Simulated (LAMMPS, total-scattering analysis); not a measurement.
**From S(Q) to neighbour shells**

The sample: 21SiO2-42TiO2-6ZrO2-31NiO (mol %) (Si 7.8, Ti 15.6, Zr 2.2, Ni 11.6, O 62.8 atom %) at 1800 K, zero pressure, ρ₀ = 0.0685 Å⁻³. The data come from classical molecular dynamics (LAMMPS) with the Morse and Coulomb pair potential with partial charges (Pedone, Malavasi, Menziani, Cormack and Segre, J. Phys. Chem. B 110, 11780 (2006)). The average runs over 8.0 ps of 1000 atoms. It is a slowly flowing liquid; how it was made: 1000 atoms placed at random at 3.77 g/cm^3, melted at 3500 K for 8 ps, cooled at 150 K/ps. Whether this temperature lies above the real melting point isn't tested here; fast cooling can keep a melt undercooled.

The totals are in Faber–Ziman form. Below 4 Å⁻¹ the partials are summed on the cell's own reciprocal vectors (from 0.26 Å⁻¹) and folded with a Gaussian of σ = 0.07 Å⁻¹; above it they are transforms of g(r) out to 12.1 Å, tapered over the last 40 %. X-rays take neutral-atom form factors, neutrons coherent lengths (Si 4.15071, Ti -3.37, Zr 7.16, Ni 10.3, O 5.8037 fm). G(r) = 4πrρ₀[g(r) − 1] carries the resolution of a Lorch-windowed transform up to 30 Å⁻¹. The patterns are simulated, not measured. The potential has fixed partial charges and no three-body term, so angles and changes of cation coordination with composition are its weak points, and some glasses come out too dense.

```
Q (Å⁻¹)  X-ray  neutron
    0.6  -0.02     0.26
    0.9  -0.05     0.11
    1.2   0.05     0.10
    1.5   0.49     0.13
    1.8   1.07     0.41
    2.1   1.04     0.38
    2.4   0.94     0.94
    2.7   0.61     1.64
    3.0   0.67     1.23
    3.3   0.80     0.99
    3.6   1.08     0.93
    3.9   1.24     0.87
    4.2   1.37     0.91
    4.5   1.23     1.01
    4.8   0.99     1.10
    5.1   0.86     1.07
    5.4   0.87     0.99
    5.7   0.94     0.95
    6.0   0.97     0.95
    6.3   0.97     0.99
    6.6   0.96     1.03
    6.9   1.00     1.06
    7.2   1.05     1.05
    7.5   1.06     1.01
    7.8   1.05     0.96
    8.1   1.01     0.92
    8.4   0.98     0.93
    8.7   0.98     0.97
    9.0   0.98     1.02
    9.3   0.99     1.05
    9.6   0.99     1.07
    9.9   1.00     1.06
   10.2   1.00     1.03
   10.5   1.00     1.00
   10.8   1.01     0.96
   11.1   1.01     0.94
   11.4   1.00     0.94
   11.7   1.00     0.96
   12.0   1.01     0.99
```

G(r):

```csv
r (Å),X-ray,neutron
1.0,-0.87,-0.86
1.1,-0.94,-0.95
1.2,-1.00,-1.03
1.3,-1.02,-1.11
1.4,-0.96,-1.01
1.5,-0.75,-0.47
1.6,-0.35,-0.38
1.7,0.35,-1.48
1.8,0.93,-2.01
1.9,0.87,-0.90
2.0,0.52,0.36
2.1,0.14,0.58
2.2,-0.40,0.00
2.3,-0.92,-0.55
2.4,-1.21,-0.57
2.5,-1.28,-0.01
2.6,-1.22,0.78
2.7,-1.09,1.31
2.8,-0.91,1.47
2.9,-0.69,1.30
3.0,-0.38,1.00
3.1,-0.01,0.65
3.2,0.37,0.22
3.3,0.72,-0.12
3.4,0.99,-0.30
3.5,1.02,-0.44
3.6,0.83,-0.51
3.7,0.59,-0.48
3.8,0.29,-0.45
3.9,0.01,-0.45
4.0,-0.07,-0.43
4.1,-0.02,-0.35
4.2,0.08,-0.26
4.3,0.20,-0.17
4.4,0.26,-0.11
4.5,0.26,-0.09
4.6,0.26,-0.05
4.7,0.21,0.07
4.8,0.07,0.15
4.9,-0.03,0.20
5.0,-0.10,0.31
5.1,-0.21,0.38
5.2,-0.24,0.45
5.3,-0.22,0.48
5.4,-0.25,0.39
5.5,-0.28,0.28
5.6,-0.23,0.24
5.7,-0.16,0.16
5.8,-0.09,0.02
5.9,-0.01,-0.09
6.0,0.00,-0.19
```

Q: Assign the low-r maxima. Which coordination numbers can be read off, and what are they?

Each pair enters with the weight ci cj fi fj (2 − δij)/⟨f⟩², taking f = Z for X-rays at Q = 0: O–O 0.13 / 0.58; Ni–O 0.17 / 0.38; Ti–O 0.18 / -0.17; Ti–Ni 0.12 / -0.05; Si–O 0.06 / 0.10; Ti–Ti 0.06 / 0.01; Ni–Ni 0.06 / 0.06; Zr–O 0.05 / 0.05 (X-ray / neutron).

| radiation | maximum (Å) | G (Å⁻²) | pairs that make it (share of the curvature of G, each pair at the same resolution) |
| --- | --- | --- | --- |
| X-ray | 1.84 | 1.00 | Ti–O 99 % |
| X-ray | 3.46 | 1.04 | Ti–Ti 41 %, Ti–Ni 24 %, Si–Ti 11 %, Si–Zr 11 % |
| X-ray | 4.42 | 0.26 | Ni–O 41 %, Ti–O 41 %, Ti–Ti 11 % |
| neutron | 1.56 | -0.23 | Si–O 56 % |
| neutron | 2.07 | 0.64 | Ni–O 41 %, Zr–O 30 % |
| neutron | 2.79 | 1.48 | O–O 86 % |

The first shell (Si–O, 1.59 Å) shares its range with Ti–O (1.79 Å), Ni–O (1.98 Å) and Zr–O (2.06 Å), so its area is a weighted sum. The maxima can be assigned, but 2 totals can't separate 15 partials, so the counts below come from the model itself.

Ti–Ni and Ti–O pairs have negative neutron weight and pull G(r) down where they lie.

From the coordinates:

| pair | first peak (Å) | g there | first minimum (Å) | g there | neighbours |
| --- | --- | --- | --- | --- | --- |
| Si–O | 1.59 | 11.1 | 2.04 | 0.18 | 4.0 O per Si, 0.5 Si per O |
| Ti–O | 1.79 | 8.3 | 2.68 | 0.12 | 4.3 O per Ti, 1.1 Ti per O |
| Ni–O | 1.98 | 3.8 | 2.92 | 0.49 | 4.7 O per Ni, 0.9 Ni per O |
| Zr–O | 2.06 | 7.6 | 2.90 | 0.08 | 6.0 O per Zr, 0.2 Zr per O |
| O–O | 2.81 | 2.3 | 4.00 | 0.71 | 10.9 |
| Si–Si | 3.13 | 3.4 | 3.64 | 0.28 | 0.8 |
| Ni–Ni | 3.14 | 2.1 | 4.44 | 0.62 | 2.8 |
| Si–Ni | 3.21 | 2.5 | 4.06 | 0.68 | 2.3 Ni per Si, 1.5 Si per Ni |
| Zr–Ni | 3.26 | 2.4 | 4.50 | 0.46 | 3.0 Ni per Zr, 0.6 Zr per Ni |
| Si–Ti | 3.34 | 3.4 | 3.90 | 0.51 | 2.3 Ti per Si, 1.2 Si per Ti |

Bonded neighbours (only these pairs count: cutoffs Si–O 2.04 Å, Ti–O 2.68 Å, Zr–O 2.9 Å, Ni–O 2.92 Å): Si: 3 2.9 %, 4 97 %; Ti: 4 69 %, 5 28 %, 6 3.2 %; Zr: 5 11 %, 6 83 %, 7 5.7 %; Ni: 3 5.6 %, 4 34 %, 5 45 %, 6 14 %, 7 1.7 %; O: 2 44 %, 3 47 %, 4 8.2 %, 5 0.5 %. For Ni–O g doesn't fall to zero at the cutoff, so those shares hang on where it is put. Bridging oxygens per network former of four or fewer bonds: Si: Q0 41 %, Q1 44 %, Q2 12 %, Q3 2.9 %, Q4 0.6 %. Oxygen by network formers bound (Si, B, P, Ge and Al count): none 56 %, one 40 %, two 4.9 %. O–Si–O peak at 110°, O–Ti–O peak at 104° and O–Zr–O peak at 82°. These counts come from 4 frames.

Anions around each cation, with the position of the first peak: Zr 6.0 (Zr–O 2.06 Å, to 2.90 Å), Ni 4.7 (Ni–O 1.98 Å, to 2.92 Å, a soft count), Ti 4.3 (Ti–O 1.79 Å, to 2.68 Å) and Si 4.0 (Si–O 1.59 Å, to 2.04 Å). The weights that differ most between the probes (X-ray, neutron): O–O 0.13 and 0.58, Ti–O 0.18 and -0.17 and Ni–O 0.17 and 0.38. At 2.66 Å⁻¹ neutrons show a peak (1.67) where X-rays give 0.63: term by term, w(S − 1) with f = Z as a rough X-ray weight: Ti–O +0.36 against -0.40, O–O +0.91 against +0.21 and Ni–O -0.37 against -0.17 (neutron against X-ray).

Run time: 2.7 min on 1 thread of Arm Neoverse V2, shared host (LAMMPS, dynamics of 35284 steps in all, Zr11Ti78Si39Ni58O314, 1000 atoms).

[Logs are printed without paths, hosts, clocks, repeated set-up lines and the standing remarks that a program may print on its own settings, such as how far it seeks lower states.]
